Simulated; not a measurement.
## MgB2C2 (Pnnm):B_i (4-fold void), thermodynamic levels from a 80-atom cell

Wanted: the transition levels of a self-interstitial in MgB2C2 (Pnnm), from a cell of 80 host atoms with 1 B put in.

Calculated with an electronic-structure code; place-levels on LDA runs: charge-transition levels and formation energies with image-charge correction and potential alignment at the atomic sites.

## Step 1: Starting point

The cell holds 81 atoms: 16 Mg, 33 B and 32 C. Its edges and angles: a = 8.421 Å, b = 8.421 Å, c = 10.981 Å, α = 90.0°, β = 90.0°, γ = 66.0°. It derives from MgB2C2 (space group Pnnm). Nearest the centre at fractional (0.250, 0.750, 0.647): B81 at 0.00 Å, B69 at 2.04 Å, B71 at 2.04 Å, C54 at 2.04 Å, C56 at 2.04 Å, B49 at 2.35 Å, B51 at 2.35 Å, C77 at 2.48 Å.

As a file:

```xyz
81
Lattice="4.5840 7.0641 0.0000 -4.5840 7.0641 0.0000 0.0000 0.0000 10.9814" Properties=species:S:1:pos:R:3 pbc="T T T"
Mg   -2.2920    3.5321    1.3727
Mg    2.2920    3.5321    1.3727
Mg    0.0000    0.0000    0.0000
Mg    0.0000    7.0641    0.0000
B    -0.5270    5.1508    1.3727
B    -0.5270   12.2149    1.3727
B     0.5270    1.9133    1.3727
B     0.5270    8.9775    1.3727
B    -1.7649    8.6829    0.0000
B     2.8190    8.6829    0.0000
B    -2.8190    5.4454    0.0000
B     1.7649    5.4454    0.0000
C    -0.9923    1.5575    1.3727
C    -0.9923    8.6217    1.3727
C     0.9923    5.5066    1.3727
C     0.9923   12.5707    1.3727
C    -1.2996    5.0896    0.0000
C     3.2843    5.0896    0.0000
C    -3.2843    9.0387    0.0000
C     1.2996    9.0387    0.0000
Mg   -2.2920    3.5321    4.1180
Mg    2.2920    3.5321    4.1180
Mg    0.0000    0.0000    2.7454
Mg    0.0000    7.0641    2.7454
B    -0.5270    5.1508    4.1180
B    -0.5270   12.2149    4.1180
B     0.5270    1.9133    4.1180
B     0.5270    8.9775    4.1180
B    -1.7649    8.6829    2.7454
B     2.8190    8.6829    2.7454
B    -2.8190    5.4454    2.7454
B     1.7649    5.4454    2.7454
C    -0.9923    1.5575    4.1180
C    -0.9923    8.6217    4.1180
C     0.9923    5.5066    4.1180
C     0.9923   12.5707    4.1180
C    -1.2996    5.0896    2.7454
C     3.2843    5.0896    2.7454
C    -3.2843    9.0387    2.7454
C     1.2996    9.0387    2.7454
Mg   -2.2920    3.5321    6.8634
Mg    2.2920    3.5321    6.8634
Mg    0.0000    0.0000    5.4907
Mg    0.0000    7.0641    5.4907
B    -0.5270    5.1508    6.8634
B    -0.5270   12.2149    6.8634
B     0.5270    1.9133    6.8634
B     0.5270    8.9775    6.8634
B    -1.7649    8.6829    5.4907
B     2.8190    8.6829    5.4907
B    -2.8190    5.4454    5.4907
B     1.7649    5.4454    5.4907
C    -0.9923    1.5575    6.8634
C    -0.9923    8.6217    6.8634
C     0.9923    5.5066    6.8634
C     0.9923   12.5707    6.8634
C    -1.2996    5.0896    5.4907
C     3.2843    5.0896    5.4907
C    -3.2843    9.0387    5.4907
C     1.2996    9.0387    5.4907
Mg   -2.2920    3.5321    9.6087
Mg    2.2920    3.5321    9.6087
Mg    0.0000    0.0000    8.2361
Mg    0.0000    7.0641    8.2361
B    -0.5270    5.1508    9.6087
B    -0.5270   12.2149    9.6087
B     0.5270    1.9133    9.6087
B     0.5270    8.9775    9.6087
B    -1.7649    8.6829    8.2361
B     2.8190    8.6829    8.2361
B    -2.8190    5.4454    8.2361
B     1.7649    5.4454    8.2361
C    -0.9923    1.5575    9.6087
C    -0.9923    8.6217    9.6087
C     0.9923    5.5066    9.6087
C     0.9923   12.5707    9.6087
C    -1.2996    5.0896    8.2361
C     3.2843    5.0896    8.2361
C    -3.2843    9.0387    8.2361
C     1.2996    9.0387    8.2361
B    -2.2920    7.0641    7.1078
```

The host's dielectric constants go in as inputs: (10.44, 6.47, 9.40) for the electrons alone, (15.65, 10.18, 13.20) with the ions, computed on the host (DFPT, LDA).

The cell's shortest repeat is 8.4 Å.

## Step 2: Charge states

Levels follow from differences of total energies between charge states, each relaxed by itself.

Random displacements of about 0.08 Å break the site symmetry at the start, so that the relaxation can reach a distorted minimum if there is one. Forces are taken at one point at (¼, ¼, ¼). The cell holds 1 electron fewer than the neutral one, with a uniform background that keeps it neutral on the whole.

One state's input; the others differ in charge, spin, start and seed, and in occupations where the table says so.

Contents of qp1.relax/input.yaml:

```yaml
crystal:
  lattice:
    - [4.58395364, 7.06414118, 0.0]
    - [-4.58395364, 7.06414118, 0.0]
    - [0.0, 0.0, 2.74535537]
  atoms:
    - { symbol: Mg, position: [0.0, 0.5, 0.5] }
    - { symbol: Mg, position: [0.5, 0.0, 0.5] }
    - { symbol: Mg, position: [0.0, 0.0, 0.0] }
    - { symbol: Mg, position: [0.5, 0.5, 0.0] }
    - { symbol: B, position: [0.30708737, 0.42206067, 0.5] }
    - { symbol: B, position: [0.80708737, 0.92206067, 0.5] }
    - { symbol: B, position: [0.19291263, 0.07793933, 0.5] }
    - { symbol: B, position: [0.69291263, 0.57793933, 0.5] }
    - { symbol: B, position: [0.42206067, 0.80708737, 0.0] }
    - { symbol: B, position: [0.92206067, 0.30708737, 0.0] }
    - { symbol: B, position: [0.07793933, 0.69291263, 0.0] }
    - { symbol: B, position: [0.57793933, 0.19291263, 0.0] }
    - { symbol: C, position: [0.00200226, 0.21848368, 0.5] }
    - { symbol: C, position: [0.50200226, 0.71848368, 0.5] }
    - { symbol: C, position: [0.49799774, 0.28151632, 0.5] }
    - { symbol: C, position: [0.99799774, 0.78151632, 0.5] }
    - { symbol: C, position: [0.21848368, 0.50200226, 0.0] }
    - { symbol: C, position: [0.71848368, 0.00200226, 0.0] }
    - { symbol: C, position: [0.28151632, 0.99799774, 0.0] }
    - { symbol: C, position: [0.78151632, 0.49799774, 0.0] }
  supercell: [1, 1, 4]
  defects: [{ interstitial: { symbol: B, position: [0.25, 0.75, 0.647256] } }]
total_charge: 1
basis:
  ecutwfc: 420
  xc_grid: 2
hamiltonian:
  xc: lda
kpoints:
  mp_grid: { grid: [1, 1, 1], shift: [0.25, 0.25, 0.25] }
scf:
  occupations: { method: fixed }
  max_iter: 80
output:
  forces: true
  charged_corrections: { epsilon: [10.44, 6.47, 9.4], static_epsilon: [15.65, 10.18, 13.2] }
relax:
  f_tol: 0.02
  max_steps: 80
  random_displacement: { amplitude: 0.08, seed: 6106 }
checkpoint:
  write: "../qp1.relax.run"
  compress: false
  write_wavefunctions: true
  write_every: 100000
```

On the command line:

```console
$ dft run input.yaml --threads 4 --pin off --max-ram 6594MiB --backend cpu --events-out ev --progress --plain --runs-dir out
```

The run of this state that the levels use, under LDA:

Contents of qp1.point/input.yaml:

```yaml
crystal:
  checkpoint: "../qp1.relax.run"
  host: checkpoint
total_charge: 1
basis:
  ecutwfc: 420
  xc_grid: 2
hamiltonian:
  xc: lda
kpoints:
  mp_grid: { grid: [1, 1, 1], shift: [0.25, 0.25, 0.25] }
scf:
  occupations: { method: fixed }
  max_iter: 80
output:
  forces: true
  eigenvalues: true
  charged_corrections:
    epsilon: [10.44, 6.47, 9.4]
    static_epsilon: [15.65, 10.18, 13.2]
    defect_position: [0.25, 0.75, 0.647256]
  eigenstates: { localisation: true }
  populations: true
  band_densities: [{ bands: [v1, v1] }, { bands: [c1, c1] }]
  write_density: true
  write_potential: true
  volumetric_format: npy
  elf: true
checkpoint:
  write: "../qp1.point.run"
  compress: false
  write_wavefunctions: false
  write_every: 100000
```

Relaxations under LDA at one point at (¼, ¼, ¼); times on 4 threads of Arm Neoverse V1, shared host:

```csv
charge,moment (μB),occupations,outcome,steps,largest displacement against the far atoms (Å),time
0,1,fixed,converged,20,0.96,5.3 min
+1,0,fixed,converged,20,0.91,2.6 min
+2,1,fixed,converged,15,0.46,4.7 min
+3,0,fixed,converged,14,0.89,2.2 min
```

Single points under LDA at one point at (¼, ¼, ¼); times on 4 threads of Arm Neoverse V1, shared host:

```csv
charge,moment (μB),occupations,outcome,time
0,1,fixed,converged,44 s
+1,0,fixed,converged,18 s
+2,1,fixed,converged,43 s
+3,0,fixed,converged,18 s
```

Distances (Å) from B81 to the nearest atoms after relaxation with LDA:

```csv
charge,moment (μB),1.,2.,3.,4.,5.,6.
0,1,C 1.65,C 1.70,B 1.71,B 1.76,B 2.25,Mg 2.27
+1,0,C 1.63,C 1.64,B 1.72,B 1.77,B 2.26,Mg 2.31
+2,1,C 1.63,C 1.64,B 1.82,B 1.84,B 2.39,B 2.41
+3,0,C 1.68,C 1.83,B 1.84,C 1.85,C 1.94,B 2.00
```

## Step 3: Levels against the band edges, LDA

A charged cell interacts with its images and the background, and its potential has another zero than the host's. place-levels removes the first by a point-charge model, screened by the static dielectric constant since the ions have relaxed around the charge, and the second by comparing potentials at atoms far from the defect.

The host is a run of the defect-free crystal in the same cutoffs, grids and k-points, so that basis and sampling errors cancel in part in the differences. Chemical potentials are energies per atom of B (alpha-rhombohedral (B12)), run with the same functional and cutoff.

Contents of levels.point.yaml:

```yaml
host:
  run: host.point.run
states: [q0_M1.point.run, qp1.point.run, qp2_M1.point.run, qp3.point.run]
geometry_from:
  q0_M1.point.run: q0_M1.relax.run
  qp1.point.run: qp1.relax.run
  qp2_M1.point.run: qp2_M1.relax.run
  qp3.point.run: qp3.relax.run
  host.point.run: host.relax.run
chemical_potentials:
  B:
    energy: -149.773834
    dataset: "<sha256 of the dataset>"
```

On the command line:

```console
$ dft place-levels levels.point.yaml -- --threads 4 --pin off --max-ram 6594MiB
```

Numbers of over 12 decimals in the logs are rounded to 6 here.

Output:

```text
[... repeated set-up lines and file paths are left out, and long positions are rounded to six places ...]
(+3/+2) 0.028 eV beneath the valence edge (+0.081 eV without the band-filling correction), in the valence band; not on the lower envelope
(+2/+1) 0.369 eV beneath the valence edge (-0.478 eV without the band-filling correction), in the valence band; not on the lower envelope
(+1/0) 0.648 eV above the valence edge, 0.536 eV under the conduction edge
(+3/+1) 0.198 eV beneath the valence edge, in the valence band: charges between them are lowest nowhere
formation energy of charge +3: +3.226 eV with the Fermi level at the valence edge
formation energy of charge +2: +3.197 eV with the Fermi level at the valence edge
formation energy of charge +1: +2.829 eV with the Fermi level at the valence edge
formation energy of charge 0: +3.477 eV with the Fermi level at the valence edge
  edges by lda of host.levels_from (<dir>), its mesh sampled to repeats of 9.17 Å (the valence edge +0.214 eV and the conduction edge -0.076 eV from those of the host's own run), gap 1.184 eV; the host is sampled to repeats of 9.17 Å
  the defect's cells are sampled to repeats of 9.17 Å, like sampling
  charge +3: -43178.5769 eV with its correction of +1.659 eV, at epsilon [15.65, 10.18, 13.2], aligned at sites: +0.0290 eV, mean over 50 atomic sites at or beyond 4.21 Å from the defect at [0.2500, 0.7500, 0.6473], with -0.050209 for the charge's moments and [...]
  charge +2: -43170.2093 eV with its correction of +0.863 eV, at epsilon [15.65, 10.18, 13.2], aligned at sites: +0.0824 eV, mean over 50 atomic sites at or beyond 4.21 Å from the defect at [0.2500, 0.7500, 0.6473], with -0.036990 for the charge's moments and [...]
  charge +1: -43162.4006 eV with its correction of +0.318 eV, at epsilon [15.65, 10.18, 13.2], aligned at sites: +0.1434 eV, mean over 50 atomic sites at or beyond 4.21 Å from the defect at [0.2500, 0.7500, 0.6473], with +0.000794 for the charge's moments and [...]
  charge 0: +0.000 eV for its dipole among its images, +0.000 omitted
  of states[3] (qp3.point.run): how wide its charge is, is not read beside other atoms or cores, and a band state would take no correction. [...]
  of states[2] (qp2_M1.point.run): how wide its charge is, is not read beside other atoms or cores, and a band state would take no correction. [...]
  of states[1] (qp1.point.run): how wide its charge is, is not read beside other atoms or cores, and a band state would take no correction. [...]
  of states[0] (q0_M1.point.run): its alignment with the host at atomic sites is doubtful: the mean over the far sites moves by -0.0652 eV from their farther parts to their nearer, more than 0.05 eV. [...]
Finding the band edges on the unit cell
scf.lower_state_search is light: the run mostly follows only what its SCF or, in some runs, a test of equal spin channels shows. [...]
Engine: dft, aarch64-unknown-linux-gnu
Pseudopotentials: kind: paw
Pseudopotential: Mg, paw, valence charge 10, recommended cutoff 420 eV (normal), Mg.paw, content sha256 <sha256 of the dataset>
Pseudopotential: B, paw, valence charge 3, recommended cutoff 420 eV (normal), B.paw, content sha256 <sha256 of the dataset>
Pseudopotential: C, paw, valence charge 4, recommended cutoff 420 eV (normal), C.paw, content sha256 <sha256 of the dataset>
Functional definition: SPW92
  name "SPW92"
  cite "Dirac, Proc. Camb. Phil. Soc. 26, 376 (1930) doi:10.1017/S0305004100016108"
  cite "Slater, Phys. Rev. 81, 385 (1951) doi:10.1103/PhysRev.81.385"
  cite "Perdew & Wang, Phys. Rev. B 45, 13244 (1992) doi:10.1103/PhysRevB.45.13244"
  exchange = slater_x
  correlation = pw_c
Crystal: 20 atoms, lattice volume = 177.799 Å³
Basis set: ecut = 420 eV, 3485 PW (Γ), exchange–correlation on 120×120×40 points (8 copies of the dense FFT grid, shifted against one another)
Bands: 68, of which v1, the nominal top of the filled ones, is band 48 counted from 1 (47 counted from 0)
Symmetry: 8 space group operations
Space group: P21/c (ITA 14), of the structure as read, at distance tolerance 5.6e-5 Å
k-points: 4
Non-local potential: Mg, projectors of the file, l = 0: 3, l = 1: 2, l = 2: 1
Non-local potential: B, projectors of the file, l = 0: 2, l = 1: 2, l = 2: 1
Non-local potential: C, projectors of the file, l = 0: 2, l = 1: 2, l = 2: 1
PAW form: soft (Blöchl's): semilocal exchange-correlation on the pseudo side does not see the compensation charge
PAW frozen core: Mg, regenerated for the run's functional, and the local potential with it (the file was generated under x = pbe(κ = 0.804, μ = 0.219515), c = pbe(β = 0.066725))
PAW frozen core: B, regenerated for the run's functional, and the local potential with it (the file was generated under x = pbe(κ = 0.804, μ = 0.219515), c = pbe(β = 0.066725))
PAW frozen core: C, regenerated for the run's functional, and the local potential with it (the file was generated under x = pbe(κ = 0.804, μ = 0.219515), c = pbe(β = 0.066725))
PAW one-centre angular grid: Mg, 110 points (default); XC on 64 Gauss nodes
PAW one-centre angular grid: B, 110 points (default); XC on 64 Gauss nodes
PAW one-centre angular grid: C, 110 points (default); XC on 64 Gauss nodes
Initial density: superposition of atomic densities (neutral atoms: chi_scale 0, normalization atom), corrected by the library's trained network
Initial wavefunctions: pseudopotential atomic-orbital guess
Functional: x = slater, c = lda
SCF iter   1: F=—  HF=-10751.827548 eV  |F-HF|=—  |Δ(HF+E_count)|=         —  Δρ=9.24e-3  dr2=8.12e-2  ethr=1.77e-3  ⟨swp⟩=5.0  Hψ=947  notcnv=0  defer=70
all-band conjugate gradients solve this SCF's bands
preconditioner: auto → Resta (q_TF=auto, 2.462 Å⁻¹)  ε∞=4.2  [insulator: Δε(μ)=1.517 eV  Ē_g=12.441 eV  n_scr=48 (ndim 8)  ℏωp=22.3 eV  f_vac=0.002  ε∞_Penn≈4.2]
SCF iter   2: F=—  HF=-10751.798125 eV  |F-HF|=—  |Δ(HF+E_count)|=   2.94e-2  Δρ=4.33e-3  dr2=2.02e-2  ethr=8.46e-5  ⟨swp⟩=2.0  Hψ=500  notcnv=0  defer=72
SCF iter   3: F=—  HF=-10751.792592 eV  |F-HF|=—  |Δ(HF+E_count)|=   5.53e-3  Δρ=1.08e-3  dr2=1.66e-3  ethr=2.10e-5  ⟨swp⟩=2.8  Hψ=404  notcnv=0  defer=72
SCF iter   4: F=—  HF=-10751.792250 eV  |F-HF|=—  |Δ(HF+E_count)|=   3.42e-4  Δρ=1.86e-4  dr2=5.55e-5  ethr=1.73e-6  ⟨swp⟩=2.0  Hψ=302  notcnv=0  defer=72
SCF iter   5: F=—  HF=-10751.792240 eV  |F-HF|=—  |Δ(HF+E_count)|=   9.52e-6  Δρ=5.73e-5  dr2=4.02e-6  ethr=5.78e-8  ⟨swp⟩=2.0  Hψ=355  notcnv=0  defer=57
SCF iter   6: F=-10751.792240 eV  HF=-10751.792240 eV  |F-HF|=1.37e-8  |Δ(HF+E_count)|=   7.76e-8  Δρ=7.17e-6  dr2=5.65e-8  ethr=1.04e-10  ⟨swp⟩=11.8  Hψ=1585  notcnv=0
SCF 1 converged in 6 iterations: F = -10751.792240 eV  dr2 = 5.65e-8
  greatest PAW one-centre occupation: 1.000 electrons in one spin orbital (limit 2), on the Mg atom at site 3 (counted from 0), in its partial waves of l = 1
NSCF: frozen V_eff on 68 k-points
NSCF: frozen V_eff on 68 k-points
[...]
SCF converged after 6 iterations
Free energy (F): -10751.792240 eV
Harris-Foulkes:  -10751.792240 eV  (|F-HF|=1.37e-8)
Internal energy: -10751.792240 eV  (E = F + TS)
E sigma→0 (E₀):  -10751.792240 eV
Fermi energy:    8.073002 eV
--- Per-component energies (eV) ---
  E_band       = -1202.456992
  E_kinetic    = 1441.821327
  E_local      = -7495.443288  (includes V_loc(G=0)·N_el)
  E_nonlocal   = 707.010524
  E_hartree    = 2640.806542
  E_xc         = -763.526299
  E_vxc        = -942.972443  (∫ρ·V_xc dr)
  E_paw        = -2397.532173  (= ΣΔE_a)
  E_vpaw       = -194.478607  (= ΣTr[D̂ρ^β])
  E_aug_tail   = 0.000062  (compensation charges beyond the density's cutoff)
  E_ewald      = -4886.400187
  E_core_change = 1.471252  (= ΣΔE_core)
  E_smearing   = -0.000000  (= −TS)
  E_closure    = -0.000000  (closes the sum)
  Σ components = -10751.792240   (vs F -10751.792240, Δ=0.00e0)
  [band-id]    e_kinetic+e_local+e_nonlocal+2·e_hartree+e_vxc+e_vpaw+e_augmentation_tail = -1202.449343   (vs E_band -1202.456992, Δ=7.65e-3)
--- Band table (eV) ---
  k-point 0: bands = ["-66.2481", "-66.2481", "-66.2481", "-66.2481", [... 60 left out ...] "16.8949", "16.8949", "16.9008", "16.9998"]
  k-point 1: bands = ["-66.2425", "-66.2425", "-66.2425", "-66.2425", [... 60 left out ...] "17.2766", "17.4778", "17.4778", "17.7019"]
  [... further k-points left out ...]
  band table: 68 of 68 bands, residual norms ≤ 1.0e-3 eV; checked for missing levels (by up to 7 random probe vectors, on a GPU possibly others besides, in at most 1 round, or by a solve in the whole basis): settled at every k-point
Analysis tables were printed to stdout; those that stand in <dir> are files there too
```

Elapsed: 62 s, on 4 threads of Arm Neoverse V1, shared host.

Under LDA the gap is 1.18 eV, (+3/+2) -0.03 (outside the gap) (with band filling), (+2/+1) -0.37 (outside the gap) (with band filling), (+1/0) 0.65 eV.

Levels between the charges placed, in eV above the valence top:

```csv
,gap (eV),(+3/+2),(+2/+1),(+1/0)
LDA,1.18,-0.03,-0.37,0.65
```

Corrections by state:

```csv
charge,moment (μB),image terms and alignment (eV),band filling (eV),ε used,"over the lowest of its charge, as the program ranks them, band filling apart (eV)"
+3,0.0,1.659,-,"principal values (10.18, 13.20, 15.65)",0.000
+2,1.0,0.863,-0.109,"principal values (10.18, 13.20, 15.65)",0.000
+1,0.0,0.318,-,"principal values (10.18, 13.20, 15.65)",0.000
0,1.0,0.000,-,-,0.000
```

From the program's caveats on the states, each cut to its opening words:

- charge +3, +2 (1 μB), +1: how wide its charge is, is not read beside other atoms or cores, and a band state would take no correction
- charge +3: the far atoms show a dipole or second moment of the defect's charge, for which the correction takes or leaves out 0.151 eV: further moments aren't read, and [...]
- charge +3: its displacements don't fall off away from the defect: farther atoms stand 0.062 Å off the host's places
- charge +2 (1 μB): a band-filling correction moves a carrier to the host's band edge, which changes its energy by -0.109 eV
- charge +2 (1 μB): its alignment with the host at atomic sites is doubtful: the mean over the far sites moves by -0.0764 eV from their farther parts to their nearer, more than [...]
- charge +2 (1 μB): the far atoms show a dipole or second moment of the defect's charge, for which the correction takes or leaves out 0.074 eV: further moments aren't read, and [...]
- charge +2 (1 μB): its displacements don't fall off away from the defect: farther atoms stand 0.077 Å off the host's places
- charge +1: its alignment with the host at atomic sites is doubtful: the mean over the far sites moves by -0.0640 eV from their farther parts to their nearer, more than [...]
- charge 0 (1 μB): its alignment with the host at atomic sites is doubtful: the mean over the far sites moves by -0.0652 eV from their farther parts to their nearer, more than [...]

Chemical potentials of the elements' reference phases, run alike. Formation energy by charge state (elemental references; gap 1.18 eV):

```csv
charge,at valence top (eV),at conduction bottom (eV),correction included (eV)
+3,3.23,6.78,1.66
+2,3.20,5.57,0.75
+1,2.83,4.01,0.32
0,3.48,3.48,0.00
```

(Fermi level (eV), lowest formation energy (eV)): (0.00, 2.83), (0.11, 2.94), (0.22, 3.04), (0.32, 3.15), (0.43, 3.26), (0.54, 3.37), (0.65, 3.48), (0.75, 3.48), (0.86, 3.48), (0.97, 3.48), (1.08, 3.48), (1.18, 3.48)

[end of part 1 of 2]

[Logs are printed without paths, hosts, clocks, repeated set-up lines and the standing remarks that a program may print on its own settings, such as how far it seeks lower states.]

[Hosts, paths, dates, database ids (printed as entryN), source tags and the programs' standing remarks are cut or masked in the printed files.]

[Where a table of states has a column of steps, it counts the stored structures, which are thinned; the runs took as many ionic steps or more.]

[A defect's name tells the site on which it was built; relaxed atoms can leave that site.]

[For some hosts the program warned that the k-mesh of the response run may be too coarse for force constants and the static dielectric constant; such warnings are not shown here.]
